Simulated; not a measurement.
## Quasi-harmonic thermodynamics of Ge (Germanium, Fd-3m)

Aim: the lattice, expansion, heat capacity and bulk modulus of Germanium as it warms.

Measurements to reproduce:
- volume expansion coefficient 16.2 1e-6/K, heat capacity C_P per formula unit 23.3 J/mol/K and bulk modulus 78 GPa near room temperature (given in “High-Throughput Prediction of Finite-Temperature Properties using the Quasi-Harmonic Approximation”, 2016, arXiv:1603.06924)

Main program and level: unnamed code; DFT PBEsol, scalar-relativistic, plane waves, PAW, in the first sound run; inputs show where later runs differ.

## 1. Starting point

The structure is cubic, space group Fd-3m (No. 227). Conventional cell: a = 5.658 Å, b = 5.658 Å, c = 5.658 Å, α = 90.00°, β = 90.00°, γ = 90.00°. Nearest to Ge lie 4 Ge at 2.45 Å.

## 2. A first coarse run

A cheap single point shows whether the cell is a metal or an insulator and how far it is from rest; that sets the k-mesh and the occupations of what follows.

Input file input.yaml:

```yaml
crystal:
  lattice:
    - [0.0, 2.82891, 2.82891]
    - [2.82891, 0.0, 2.82891]
    - [2.82891, 2.82891, 0.0]
  atoms:
    - { symbol: Ge, position: [0.0, 0.0, 0.0] }
    - { symbol: Ge, position: [0.25, 0.25, 0.25] }
kpoints:
  mp_grid: { grid: [6, 6, 6] }
hamiltonian:
  xc: pbesol
scf:
  occupations: { method: gaussian, width: 0.1 }
  lower_state_search: "off"
output:
  forces: true
  stress: true
  eigenvalues: true
```

Command:

```
dft run input.yaml --threads 8 --pin off --max-ram 16384MiB --backend cpu --events-out ev --progress --plain --runs-dir out
```

Numbers of over 12 decimals in the logs are rounded to 6 here.

The program printed:

```text
Engine: dft, aarch64-unknown-linux-gnu
Pseudopotentials: kind: paw
Pseudopotential: Ge, paw, valence charge 14, recommended cutoff 420 eV (normal), Ge.paw
Functional definition: PBEsol
  exchange = pbesol_x
  correlation = pbesol_c
Crystal: 2 atoms, lattice volume = 45.278 Å³
Basis set: ecut = 420 eV, 893 PW (Γ), exchange–correlation on 54×54×54 points (8 copies of the dense FFT grid, shifted against one another)
Bands: 18, of which v1, the nominal top of the filled ones, is band 14 counted from 1 (13 counted from 0)
Symmetry: 48 space group operations
Space group: Fd-3m (ITA 227), of the structure as read, at distance tolerance 3.6e-5 Å
k-points: 16 of 216
Non-local potential: Ge, projectors of the file, l = 0: 2, l = 1: 2, l = 2: 3, l = 3: 1
PAW form: soft (Blöchl's): semilocal exchange-correlation on the pseudo side does not see the compensation charge
PAW frozen core: Ge, regenerated for the run's functional, and the local potential with it (the file was generated under x = pbe(κ = 0.804, μ = 0.219515), c = pbe(β = 0.066725))
PAW one-centre angular grid: Ge, 590 points (default); XC on 64 Gauss nodes
Initial density: superposition of atomic densities (neutral atoms: chi_scale 0, normalization atom), corrected by the library's trained network
Initial wavefunctions: pseudopotential atomic-orbital guess
Functional: x = pbesol(κ = 0.804, μ = 0.123457), c = pbesol(β = 0.046)
SCF iter   1: F=—  HF=-8506.947790 eV  |F-HF|=—  |Δ(HF+E_count)|=         —  Δρ=1.96e-3  dr2=2.03e-3  ethr=1.77e-3  ⟨swp⟩=5.6  Hψ=1326  notcnv=0
preconditioner: auto → none  [insulator: Δε(μ)=0.113 eV  Ē_g=23.350 eV  σ=0.100 eV  W_gap=0.53  n_scr=14 (ndim 8)  ℏωp=29.2 eV  f_vac=0.080  D(μ)=0.29/eV (n_scr^D=0)  ε∞_Penn≈2.6]
SCF iter   2: F=—  HF=-8506.946546 eV  |F-HF|=—  |Δ(HF+E_count)|=   1.24e-3  Δρ=1.01e-3  dr2=3.36e-4  ethr=7.26e-6  ⟨swp⟩=2.6  Hψ=600  notcnv=0
SCF iter   3: F=—  HF=-8506.946652 eV  |F-HF|=—  |Δ(HF+E_count)|=   1.06e-4  Δρ=2.74e-4  dr2=2.33e-5  ethr=1.20e-6  ⟨swp⟩=2.0  Hψ=513  notcnv=0
SCF iter   4: F=—  HF=-8506.946625 eV  |F-HF|=—  |Δ(HF+E_count)|=   2.71e-5  Δρ=8.49e-5  dr2=2.23e-6  ethr=8.30e-8  ⟨swp⟩=2.0  Hψ=513  notcnv=0
SCF iter   5: F=—  HF=-8506.946625 eV  |F-HF|=—  |Δ(HF+E_count)|=   7.64e-7  Δρ=2.90e-5  dr2=2.60e-7  ethr=7.95e-9  ⟨swp⟩=2.0  Hψ=507  notcnv=0
SCF iter   6: F=-8506.946625 eV  HF=-8506.946625 eV  |F-HF|=2.28e-9  |Δ(HF+E_count)|=   5.42e-8  Δρ=4.53e-6  dr2=5.33e-9  ethr=3.57e-10  ⟨swp⟩=5.0  Hψ=1290  notcnv=0
SCF 1 converged in 6 iterations: F = -8506.946625 eV  dr2 = 5.33e-9
  greatest PAW one-centre occupation: 0.998 electrons in one spin orbital (limit 2), on the Ge atom at site 1 (counted from 0), in its partial waves of l = 2
SCF converged after 6 iterations
Free energy (F): -8506.946625 eV
Harris-Foulkes:  -8506.946625 eV  (|F-HF|=2.28e-9)
Internal energy: -8506.945205 eV  (E = F + TS)
E sigma→0 (E₀):  -8506.945915 eV
Entropy (-TS):   -0.001420 eV (-0.710 meV/atom)
Fermi energy:    8.474093 eV
--- Per-component energies (eV) ---
  E_band       = -302.091372
  E_kinetic    = 223.377623
  E_local      = -4944.783197  (includes V_loc(G=0)·N_el)
  E_nonlocal   = 840.574860
  E_hartree    = 2167.711826
  E_xc         = -150.017341
  E_vxc        = -129.578966  (∫ρ·V_xc dr)
  E_paw        = -3958.510845  (= ΣΔE_a)
  E_vpaw       = -627.110855  (= ΣTr[D̂ρ^β])
  E_aug_tail   = 0.000703  (compensation charges beyond the density's cutoff)
  E_ewald      = -2687.134708
  E_core_change = 1.835872  (= ΣΔE_core)
  E_smearing   = -0.001420  (= −TS)
  E_closure    = 0.000000  (closes the sum)
  Σ components = -8506.946625   (vs F -8506.946625, Δ=0.00e0)
--- Forces (eV/Å), atoms counted from 1 ---
  atom   1  Ge     0.00000000    -0.00000000    -0.00000000
  atom   2  Ge     0.00000000     0.00000000    -0.00000000
  max |Σ_I F_I| component: 3.70e-17 eV/Å
--- Stress (GPa, compression-positive) ---
        0.718491      -0.000000       0.000000
       -0.000000       0.718491      -0.000000
        0.000000      -0.000000       0.718491
  P = ⅓ Tr σ = 0.7185 GPa (7.185 kbar)
--- Band table (eV; the first three rows and the last of 16) ---
  k-point 0: bands = [... 10 lower, -4.3456, 8.4337, 8.4507, 8.4507, 8.4507, 10.9728, 10.9728, 10.9728]
  k-point 1: bands = [... 10 lower, -4.0084, 5.2631, 7.9255, 7.9255, 9.3575, 11.6662, 11.6662, 12.5572]
  k-point 2: bands = [... 10 lower, -3.0728, 2.3384, 7.2796, 7.2796, 8.7944, 12.1873, 12.1873, 15.3941]
  k-point 15: bands = [... 10 lower, -0.3768, -0.3768, 4.6877, 4.6877, 11.0772, 11.0772, 14.9621, 14.9621]
```

The job ended after 0.9 s (8 threads of Arm Neoverse V1, shared host; peak memory 0.3 GiB).

Numbers from this step:

| Property | Result |
| --- | --- |
| pressure | 0.7185 GPa |
| volume per atom | 22.64 Å³/atom |
| gap on the k-mesh | 0 eV |

The start is under 0.72 GPa at this level and looks like a metal on this mesh.

## 3. Relaxation

The vibrations must be taken about the equilibrium of this functional, not about the starting cell, so the structure is relaxed.

input.yaml, the sections that differ from step 2:

```yaml
kpoints:
  mp_grid: { grid: [14, 14, 14] }
output:
  forces: true
  stress: true
  eigenvalues: true
  write_density: true
  write_potential: true
  elf: true
  volumetric_format: npy
relax:
  adjacent_minimum: "off"
  f_tol: 0.005
  max_steps: 80
  cell: { stress_tol: 0.05 }
# crystal, hamiltonian, scf: as in step 2
```

The program printed:

```text
[...]
Crystal: 2 atoms, lattice volume = 45.278 Å³
Basis set: ecut = 420 eV, 893 PW (Γ), exchange–correlation on 54×54×54 points (8 copies of the dense FFT grid, shifted against one another)
Bands: 18, of which v1, the nominal top of the filled ones, is band 14 counted from 1 (13 counted from 0)
Symmetry: 48 space group operations
[...]
k-points: 104 of 2744
[...]
SCF iter   1: F=—  HF=-8506.994430 eV  |F-HF|=—  |Δ(HF+E_count)|=         —  Δρ=2.54e-3  dr2=3.48e-3  ethr=1.77e-3  ⟨swp⟩=5.7  Hψ=8772  notcnv=0
[...]
SCF iter   6: F=-8506.993072 eV  HF=-8506.993072 eV  |F-HF|=2.09e-9  |Δ(HF+E_count)|=   3.60e-8  Δρ=2.07e-6  dr2=9.13e-10  ethr=3.42e-10  ⟨swp⟩=8.1  Hψ=12809  notcnv=0
SCF 1 converged in 6 iterations: F = -8506.993072 eV  dr2 = 9.13e-10
[...]
relax step   1: F+E_penalty+E_count = -8506.99307175 eV  Δ(F+E_penalty+E_count) = +0.000e0 eV  max|allowed force component| = 9.252e-18 eV/Å  Δτ_max = 0.0000 Å  P = +0.654 GPa  Ω = 45.278 Å³  (6 SCF iters, dr2 threshold 1.00e-7 eV, accepted)
Crystal: 2 atoms, lattice volume = 45.629 Å³
[...]
iter 1 solved again at ethr=3.11e-7 eV; its pass at ethr=3.10e-3 eV (dr2=8.71e-5 eV) is discarded
[...]
SCF iter   5: F=-8506.993867 eV  HF=-8506.993867 eV  |F-HF|=5.31e-8  |Δ(HF+E_count)|=   1.88e-7  Δρ=8.75e-6  dr2=2.50e-8  ethr=5.10e-10  ⟨swp⟩=8.0  Hψ=12658  notcnv=0
SCF 2 converged in 5 iterations: F = -8506.993867 eV  dr2 = 2.50e-8
relax step   2: F+E_penalty+E_count = -8506.99386709 eV  Δ(F+E_penalty+E_count) = -7.953e-4 eV  max|allowed force component| = 7.864e-17 eV/Å  Δτ_max = 0.0000 Å  P = +0.122 GPa  Ω = 45.629 Å³  energy of the carried Pulay correction = -5.085e-5 eV  (5 SCF iters, dr2 threshold 2.00e-7 eV, accepted)
Crystal: 2 atoms, lattice volume = 45.710 Å³
[...]
SCF iter   5: F=-8506.993887 eV  HF=-8506.993887 eV  |F-HF|=2.47e-9  |Δ(HF+E_count)|=   9.31e-9  Δρ=1.54e-6  dr2=9.99e-10  ethr=5.32e-11  ⟨swp⟩=6.5  Hψ=9813  notcnv=0
SCF 3 converged in 5 iterations: F = -8506.993887 eV  dr2 = 9.99e-10
relax step   3: F+E_penalty+E_count = -8506.99388713 eV  Δ(F+E_penalty+E_count) = -2.004e-5 eV  max|allowed force component| = 4.337e-17 eV/Å  Δτ_max = 0.0000 Å  P = +0.002 GPa  Ω = 45.710 Å³  energy of the carried Pulay correction = -6.260e-5 eV  (5 SCF iters, dr2 threshold 3.74e-8 eV, accepted)
[...]
SCF iter   1: F=—  HF=-8506.993955 eV  |F-HF|=—  |Δ(HF+E_count)|=         —  Δρ=5.39e-6  dr2=2.79e-9  ethr=2.35e-7  ⟨swp⟩=2.4  Hψ=12827  notcnv=0
eigensolver tolerance schedule: the retry pair's looser diagonalisation over-reported the residual by 23569.43 of it (diagonalisation noise at an unbounded share of the residual, at the tolerance the schedule requests for it); recorded, not acted on — ethr = c·dr2/N_el stays at c = 1.0e-1
SCF iter   2: F=—  HF=-8506.993952 eV  |F-HF|=—  |Δ(HF+E_count)|=   2.84e-6  Δρ=5.31e-6  dr2=5.48e-9  ethr=9.96e-12  ⟨swp⟩=3.0  Hψ=4527  notcnv=0
[...]
SCF iter   5: F=-8506.993952 eV  HF=-8506.993952 eV  |F-HF|=9.09e-12  |Δ(HF+E_count)|=  7.82e-11  Δρ=1.21e-7  dr2=9.55e-12  ethr=1.00e-12  ⟨swp⟩=5.0  Hψ=7079  notcnv=0
SCF 4 converged in 5 iterations: F = -8506.993952 eV  dr2 = 9.55e-12
relax step   4: F+E_penalty+E_count = -8506.99395170 eV  Δ(F+E_penalty+E_count) = -6.457e-5 eV  max|allowed force component| = 5.551e-17 eV/Å  Δτ_max = 0.0000 Å  P = +0.002 GPa  Ω = 45.710 Å³  stress off target by 2.39e-3 GPa  SCF on the basis re-selected at this cell (its energy is not comparable with the rows above)  (5 SCF iters)
basis re-selected at this cell: Δ(F+E_penalty+E_count) = -6.457e-5 eV, ΔP = +0.000 GPa vs the last step (what re-selecting the basis moved, of the pressure what is left beyond the Pulay correction that the steps carried, after the strain that the cell walked since its last selection, with what the two solves' SCF thresholds leave and, on support functions, any second-order correction that the steps lacked; it is no m [...]
SCF converged after 5 iterations
Free energy (F): -8506.993952 eV
[...]
Internal energy: -8506.993706 eV  (E = F + TS)
E sigma→0 (E₀):  -8506.993829 eV
Entropy (-TS):   -0.000246 eV (-0.123 meV/atom)
Fermi energy:    8.330602 eV
[...]
--- Stress (GPa, compression-positive) ---
        0.002389      -0.000000      -0.000000
        0.000000       0.002389       0.000000
       -0.000000       0.000000       0.002389
  P = ⅓ Tr σ = 0.0024 GPa (0.024 kbar)
--- Band table (eV; the first three rows and the last of 104) ---
  k-point 0: bands = [... 10 lower, -4.4074, 8.2119, 8.3153, 8.3153, 8.3153, 10.8378, 10.8378, 10.8378]
  k-point 1: bands = [... 10 lower, -4.3454, 6.9663, 8.1901, 8.1901, 9.1324, 11.0046, 11.0046, 11.1013]
  k-point 2: bands = [... 10 lower, -4.1611, 5.5816, 7.9041, 7.9041, 9.2458, 11.3862, 11.3862, 11.9994]
  k-point 103: bands = [... 10 lower, -0.4578, -0.4578, 4.4571, 4.4571, 11.9182, 11.9182, 13.6246, 13.6246]
--- Relaxed structure (3 steps of the walk, 3 accepted, 1 SCFs on fresh bases) ---
  F+E_penalty+E_count = -8506.99395170 eV   max|allowed force component| = 5.551e-17 eV/Å   (the final SCF, on the basis selected at the relaxed cell)
  cell:  # Å, volume = 45.7102 Å³
    - [0, 2.837882, 2.837882]
    - [2.837882, 0, 2.837882]
    - [2.837882, 2.837882, 0]
  atoms:
    - { symbol: Ge, position: [0, 0, 0] }
    - { symbol: Ge, position: [0.25, 0.25, 0.25] }
```

Run time: 3.2 s. Hardware: 8 threads; peak memory 0.44 GiB; 21 s of CPU time.

Relaxation path:

```
step  energy less that of the first step (eV)  largest force component (eV/Å)  pressure (GPa)  volume (Å³)
   1                                   0.0000                          0.0000            0.65        45.28
   2                                  -0.0008                          0.0000            0.12        45.63
   3                                  -0.0008                          0.0000            0.00        45.71
  4*                                  -0.0009                          0.0000            0.00        45.71
```

Relaxation steps marked * repeat the geometry before them on a plane-wave basis chosen anew for their cell, so energy and pressure can jump there.

The run keeps the 48 symmetry operations that it works with, so distortions that break them were not tested.

```
conventional cell, symmetrised  before  after  change
                         a (Å)   5.658  5.676  +0.3 %
                         b (Å)   5.658  5.676  +0.3 %
                         c (Å)   5.658  5.676  +0.3 %
              volume (Å³/atom)   22.64  22.86  +1.0 %
```

Final coordinates:

```xyz
2
Lattice="0.0000 2.8379 2.8379 2.8379 0.0000 2.8379 2.8379 2.8379 0.0000" Properties=species:S:1:pos:R:3 pbc="T T T"
Ge    0.0000    0.0000    0.0000
Ge    1.4189    1.4189    1.4189
```

This step gave:

| Item | Value |
| --- | --- |
| pressure | 0.002389 GPa |
| volume per atom | 22.86 Å³/atom |

Valence density in the ac plane of a cell with a along [110], b along [-110] and c along [001] of the cube at fractional y = 0.000, with atoms of Ge within 0.2 Å of it. It is the smooth field of the valence electrons, not physical close to the nuclei.

Ten steps, logarithmic in the rise over the least value, from '_' (0 e/Å³) to '@' (41 e/Å³), each cell a mean:
```
__________..____________________..__________
________..::::..______________..::::..______
______..==##**::..__________..==##**::..____
____..::**@@%%--..________..::**@@%%--..____
......::==##**::............::==##**::......
--::....::::::....::----::....::::::....::--
%%++::............--##%%++::............--##
@@**::..________..--%%@@**::..________..--%%
**--..__________..::++**--..__________..::++
::..______________....::..______________....
____________________________________________
____________________________________________
____________________________________________
____________________________________________
____________________________________________
```
Columns run along a (8.0 Å), rows up along c (5.7 Å), edges of the conventional cell, whose origin can differ from the input's. Atoms in or near the plane, at fractional coordinates: Ge at (0.00, 0.50), Ge at (0.50, 0.50), Ge at (0.25, 0.75), Ge at (0.75, 0.75).

ELF in the ac plane of a cell with a along [110], b along [-110] and c along [001] of the cube at fractional y = 0.000, with atoms of Ge within 0.2 Å of it. It is the smooth field of the valence electrons, not physical close to the nuclei.

Ten even steps from '0' (0.02) to '9' (0.70), each cell a mean:
```
0024565531000245655310
0145544542001455445420
2355311454223553114542
5775100367657751003676
6897311589668973115896
3599645897435996458974
0269867984102698679841
1157645763011576457630
1355312454213553124542
5553100245555531002455
6531000124565310001245
3210000012332100000123
1000000000010000000000
0000111000000001110000
0001343210000013432100
```
Columns run along a (8.0 Å), rows up along c (5.7 Å), edges of the conventional cell, whose origin can differ from the input's. Atoms in or near the plane, at fractional coordinates: Ge at (0.00, 0.50), Ge at (0.50, 0.50), Ge at (0.25, 0.75), Ge at (0.75, 0.75).

Electrostatic potential energy in the ac plane of a cell with a along [110], b along [-110] and c along [001] of the cube at fractional y = 0.000, with atoms of Ge within 0.2 Å of it. With pseudopotentials it is smooth inside the atoms' cores, unlike the true potential.

Ten even steps from '0' (-33 eV) to '9' (12 eV), each cell a mean:
```
9999888999999998889999
9998544789999985447899
9985201479999852014799
9984100279999841002799
7885201378778852013787
3477534676334775346763
0158888873001588888730
0148999972001489999720
1268999974112689999741
5689999997556899999975
8999999999889999999998
9999999999999999999999
9999999999999999999999
9999999999999999999999
9999999999999999999999
```
Columns run along a (8.0 Å; values clipped at the 3rd and 97th percentile), rows up along c (5.7 Å), edges of the conventional cell, whose origin can differ from the input's. Atoms in or near the plane, at fractional coordinates: Ge at (0.00, 0.50), Ge at (0.50, 0.50), Ge at (0.25, 0.75), Ge at (0.75, 0.75).

The relaxation ends with a pressure of 0.00 GPa.

## 4. Relaxing to small residual forces and stress

The relaxation is repeated with tighter thresholds on force and stress, since phonons are sensitive to what is left; a change of mesh or smearing in the input moves the cell too.

Input file input.yaml:

```yaml
crystal:
  lattice:
    - [0.0, 2.8378823604, 2.8378823604]
    - [2.8378823604, 0.0, 2.8378823604]
    - [2.8378823604, 2.8378823604, 0.0]
  atoms:
    - { symbol: Ge, position: [0.0, 0.0, 0.0] }
    - { symbol: Ge, position: [0.25, 0.25, 0.25] }
kpoints:
  mp_grid: { grid: [16, 16, 16] }
hamiltonian:
  xc: pbesol
scf:
  occupations: { method: methfessel_paxton, width: 0.2 }
  lower_state_search: "off"
output:
  forces: true
  stress: true
  eigenvalues: true
relax:
  adjacent_minimum: "off"
  f_tol: 0.001
  max_steps: 60
  cell: { stress_tol: 0.01 }
```

The program printed:

```text
[...]
Crystal: 2 atoms, lattice volume = 45.710 Å³
Basis set: ecut = 420 eV, 893 PW (Γ), exchange–correlation on 54×54×54 points (8 copies of the dense FFT grid, shifted against one another)
Bands: 18, of which v1, the nominal top of the filled ones, is band 14 counted from 1 (13 counted from 0)
Symmetry: 48 space group operations
[...]
k-points: 145 of 4096
[...]
k-point 144: bands = [... 10 lower, -0.4529, -0.4529, 4.4237, 4.4237, 12.5584, 12.5584, 12.9419, 12.9419]
--- Relaxed structure (1 steps of the walk, 1 accepted, 1 SCFs on fresh bases) ---
[...]
cell:  # Å, volume = 45.7102 Å³
    - [0.0, 2.8378823604, 2.8378823604]
    - [2.8378823604, 0.0, 2.8378823604]
    - [2.8378823604, 2.8378823604, 0.0]
  atoms:
    - { symbol: Ge, position: [0.0, 0.0, 0.0] }
    - { symbol: Ge, position: [0.25, 0.25, 0.25] }
[key lines of the parts left out:]
SCF converged after 5 iterations
Free energy (F): -8506.994088 eV
Fermi energy:    8.333912 eV
P = ⅓ Tr σ = 0.0019 GPa (0.019 kbar)
```

Run time: 2.6 s. Hardware: 8 threads; peak memory 0.45 GiB; 16 s of CPU time.

Little changed from the start: no atom moved by 0.005 Å and no cell edge by 0.1 %.

Numbers from this step:

```
pressure : 0.001879 GPa
```

The residual pressure is 0.0019 GPa, small enough for phonons.

[end of part 1 of 4]

[Logs are printed without paths, hosts, clocks, repeated set-up lines and the standing remarks that a program may print on its own settings, such as how far it seeks lower states.]

[Hosts, paths, dates, database ids (printed as entryN), source tags and the programs' standing remarks are cut or masked in the printed files.]

[A step with changed settings may run another functional than the one named; its input shows which.]

[Pressures of single members of a volume series are the stress at the run's cutoff; with an incomplete basis they can lie off −dE/dV of the same runs, and they are not shown converged.]
